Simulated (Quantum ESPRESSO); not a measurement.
# Fixed-spin-moment curve of HoHg

Wanted: E(M) for HoHg from a parallel start.

Calculated with Quantum ESPRESSO 7.5; PBE; plane waves with SSSP 1.3 efficiency PBE potentials, no spin-orbit coupling.

Report form: the programs' logs are mostly left out.

## 1. The starting structure

It takes space group Pm-3m (No. 221, cubic). Conventional cell: a = 3.646 Å, b = 3.646 Å, c = 3.646 Å, α = 90.00°, β = 90.00°, γ = 90.00°. Ho has 8 Hg at 3.16 Å nearest. Hg has 8 Ho at 3.16 Å nearest. Farther neighbours are not listed.

The cell comes from the Crystallography Open Database.

## 2. No moment imposed

ASE passes magmoms on as starting_magnetization. pw.x reads values of 1 or more as Bohr magnetons; where all are smaller, it reads them as fractions of the valence charge.

File pw.py:

```python
from ase import Atoms
from ase.calculators.espresso import Espresso, EspressoProfile

atoms = Atoms(['Ho', 'Hg'],
    cell=[[3.646, 0.0, 0.0],
         [0.0, 3.646, 0.0],
         [0.0, 0.0, 3.646]],
    scaled_positions=[[0.5, 0.5, 0.5],
         [0.0, 0.0, 0.0]],
    pbc=True,
    magmoms=[4.0, 0.0])
input_data = {
    'control': {'calculation': 'scf', 'prefix': 'pwscf', 'outdir': './tmp', 'disk_io': 'nowf'},
    'system': {'ecutwfc': 60.0, 'ecutrho': 400.0, 'nbnd': 30, 'occupations': 'smearing', 'smearing': 'fd', 'degauss': 0.00367493, 'nspin': 2},
    'electrons': {'conv_thr': 4e-09, 'electron_maxstep': 150, 'mixing_beta': 0.3},
}
atoms.calc = Espresso(
    profile=EspressoProfile(command='mpirun -n 2 pw.x -nk 2', pseudo_dir='pseudo'),
    pseudopotentials={'Ho': 'Ho.paw.z_21.atompaw.wentzcovitch.v1.2.upf', 'Hg': 'Hg_ONCV_PBE-1.0.oncvpsp.upf'},
    input_data=input_data,
    kpts=(8, 8, 8),
    koffset=(0, 0, 0))
atoms.get_potential_energy()
energy = atoms.calc.results['free_energy']
print(f'free energy: {energy:.6f} eV')
print('site moments (muB):', atoms.get_magnetic_moments().round(3))
```

File espresso.pwi:

```
&CONTROL
   calculation      = 'scf'
   outdir           = './tmp'
   prefix           = 'pwscf'
   disk_io          = 'nowf'
   pseudo_dir       = 'pseudo'
/
&SYSTEM
   nbnd             = 30
   ecutwfc          = 60.0
   ecutrho          = 400.0
   occupations      = 'smearing'
   degauss          = 0.00367493
   smearing         = 'fd'
   nspin            = 2
   starting_magnetization(1) = 4.0
   starting_magnetization(2) = 0.0
   ntyp             = 2
   nat              = 2
   ibrav            = 0
/
&ELECTRONS
   electron_maxstep = 150
   conv_thr         = 4e-09
   mixing_beta      = 0.3
/
&IONS
/
&CELL
/
&FCP
/
&RISM
/
ATOMIC_SPECIES
Ho  164.93033 Ho.paw.z_21.atompaw.wentzcovitch.v1.2.upf
Hg  200.592 Hg_ONCV_PBE-1.0.oncvpsp.upf

K_POINTS automatic
8 8 8  0 0 0

CELL_PARAMETERS angstrom
3.64600000000000 0.00000000000000 0.00000000000000
0.00000000000000 3.64600000000000 0.00000000000000
0.00000000000000 0.00000000000000 3.64600000000000

ATOMIC_POSITIONS angstrom
Ho  1.8230000000 1.8230000000 1.8230000000  
Hg  0.0000000000 0.0000000000 0.0000000000
```

Started as:

```sh
OMP_NUM_THREADS=1 python3 pw.py > pw.log
```

Run time: 74 s. Hardware: 2 MPI ranks of Arm Neoverse V2, shared host; peak memory 0.7 GiB; 2.5 min of CPU time.

Spin moment in the atom's sphere by atom:

```tsv
atom	spin moment in the atom's sphere (μB)
Ho1	3.51
Hg2	0.00
```

Numbers from this step:

```yaml
smearing_term_ts: 0.06138 eV
magnetization: 3.539 μB
absolute_magnetization: 3.551 μB
final_state: ferromagnetic
```

## 3. Moment fixed at 0 μB

The two spin channels are filled to separate Fermi energies, so that the total moment meets the target. Half of the up one less the down one is the slope dE/dM.

pw.py, as its differences from that of step 2:

```diff
@@ -10,6 +10,6 @@
     pbc=True,
-    magmoms=[4.0, 0.0])
+    magmoms=[0.2, 0.0])
 input_data = {
     'control': {'calculation': 'scf', 'prefix': 'pwscf', 'outdir': './tmp', 'disk_io': 'nowf'},
-    'system': {'ecutwfc': 60.0, 'ecutrho': 400.0, 'nbnd': 30, 'occupations': 'smearing', 'smearing': 'fd', 'degauss': 0.00367493, 'nspin': 2},
+    'system': {'ecutwfc': 60.0, 'ecutrho': 400.0, 'nbnd': 31, 'occupations': 'smearing', 'smearing': 'fd', 'degauss': 0.00367493, 'nspin': 2, 'tot_magnetization': 0.0},
     'electrons': {'conv_thr': 4e-09, 'electron_maxstep': 150, 'mixing_beta': 0.3},
```

espresso.pwi, as its differences from that of step 2:

```diff
@@ -8,3 +8,4 @@
 &SYSTEM
-   nbnd             = 30
+   nbnd             = 31
+   tot_magnetization = 0.0
    ecutwfc          = 60.0
@@ -15,3 +16,3 @@
    nspin            = 2
-   starting_magnetization(1) = 4.0
+   starting_magnetization(1) = 0.2
    starting_magnetization(2) = 0.0
```

Started as:

```sh
OMP_NUM_THREADS=1 python3 pw.py > pw.log
```

The job ended after 95 s (2 MPI ranks; peak memory 0.69 GiB; 3.1 min of CPU time).

Read from the output:

```yaml
magnetization: 0 μB
absolute_magnetization: 0.61 μB
half_the_difference_of_the_two_fermi_energies: -117 meV
largest_moment: 0.1674 μB
```

## 4. Moment fixed at 0.796 μB

pw.py, as its differences from that of step 3:

```diff
@@ -10,6 +10,6 @@
     pbc=True,
-    magmoms=[0.2, 0.0])
+    magmoms=[0.796, 0.0])
 input_data = {
     'control': {'calculation': 'scf', 'prefix': 'pwscf', 'outdir': './tmp', 'disk_io': 'nowf'},
-    'system': {'ecutwfc': 60.0, 'ecutrho': 400.0, 'nbnd': 31, 'occupations': 'smearing', 'smearing': 'fd', 'degauss': 0.00367493, 'nspin': 2, 'tot_magnetization': 0.0},
+    'system': {'ecutwfc': 60.0, 'ecutrho': 400.0, 'nbnd': 31, 'occupations': 'smearing', 'smearing': 'fd', 'degauss': 0.00367493, 'nspin': 2, 'tot_magnetization': 0.796},
     'electrons': {'conv_thr': 4e-09, 'electron_maxstep': 150, 'mixing_beta': 0.3},
```

Started as:

```sh
OMP_NUM_THREADS=1 python3 pw.py > pw.log
```

The job ended after 91 s (2 MPI ranks; peak memory 0.69 GiB; 3 min of CPU time).

Spin moment in the atom's sphere by atom:

```tsv
atom	spin moment in the atom's sphere (μB)
Ho1	1.94
Hg2	-0.32
```

Read from the output:

| Item | Value |
| --- | --- |
| magnetization | 0.796 μB |
| absolute magnetization | 3.659 μB |
| half the difference of the two Fermi energies | -907.1 meV |

## 5. Moment fixed at 1.593 μB

pw.py, as its differences from that of step 4:

```diff
@@ -10,6 +10,6 @@
     pbc=True,
-    magmoms=[0.796, 0.0])
+    magmoms=[1.593, 0.0])
 input_data = {
     'control': {'calculation': 'scf', 'prefix': 'pwscf', 'outdir': './tmp', 'disk_io': 'nowf'},
-    'system': {'ecutwfc': 60.0, 'ecutrho': 400.0, 'nbnd': 31, 'occupations': 'smearing', 'smearing': 'fd', 'degauss': 0.00367493, 'nspin': 2, 'tot_magnetization': 0.796},
+    'system': {'ecutwfc': 60.0, 'ecutrho': 400.0, 'nbnd': 31, 'occupations': 'smearing', 'smearing': 'fd', 'degauss': 0.00367493, 'nspin': 2, 'tot_magnetization': 1.593},
     'electrons': {'conv_thr': 4e-09, 'electron_maxstep': 150, 'mixing_beta': 0.3},
```

Started as:

```sh
OMP_NUM_THREADS=1 python3 pw.py > pw.log
```

Wall time 83 s (2 MPI ranks); peak memory 0.69 GiB; 2.8 min of CPU time.

This step gave:

```
magnetization                                 : 1.593 μB
absolute magnetization                        : 3.752 μB
half the difference of the two Fermi energies : -737.9 meV
largest moment                                : 2.500 μB
```

## 6. E(M)

The runs not shown differ in the target, the start and the number of states alone. The point at 3.54 μB is the free run, entered with slope zero.

The energy over the lowest by total spin moment:

```tsv
total spin moment (μB a cell)	energy over the lowest (meV a cell)
0.00	1935
0.80	1577
1.59	915
2.39	343
3.19	32.3
3.54	0
3.98	64.7
4.78	403
```

dE/dM against total spin moment:

```tsv
total spin moment (μB a cell)	dE/dM (meV/μB)
0.00	-117
0.80	-907
1.59	-738
2.39	-599
3.19	-174
3.54	0
3.98	253
4.78	543
```

The largest site moment by total spin moment:

```tsv
total spin moment (μB a cell)	largest site moment (μB)
0.00	0.167
0.80	1.94
1.59	2.50
2.39	3.10
3.19	3.38
3.54	3.51
3.98	3.65
4.78	4.01
```

## 7. Results

```yaml
moment_of_the_free_run: 3.54 μB a cell
energy_at_zero_total_moment_compensated: 1935 meV a cell over the lowest
delta_e_delta_m2_from_the_lowest_point_to_3p98_and_to_3p19_mu_b: 330 and 257 meV/μB²
```

**Reading.** At zero total moment the cell is still polarised: the largest site moment is 0.17 μB and the absolute magnetization 0.61 μB. The points show one minimum alone. The cell holds one seeded atom, so opposed orders, which may lie lower, cannot form in it. Open 4f shells have many stationary orbital fillings, so the state need not be the lowest, and spin-only moments miss the orbital part. Without a U the 4f states are treated as itinerant, which they seldom are.

[Logs and program files are shortened in this print: banners, set-up blocks, solver, clock and traceback lines can be left out without a mark of their own.]

[Logs are printed without paths, hosts, clocks, repeated set-up lines and the standing remarks that a program may print on its own settings, such as how far it seeks lower states.]

[Hosts, paths, dates, database ids (printed as entryN), source tags and the programs' standing remarks are cut or masked in the printed files.]

[Where a cell is said to come from a database of computed structures, the database is the Materials Project.]
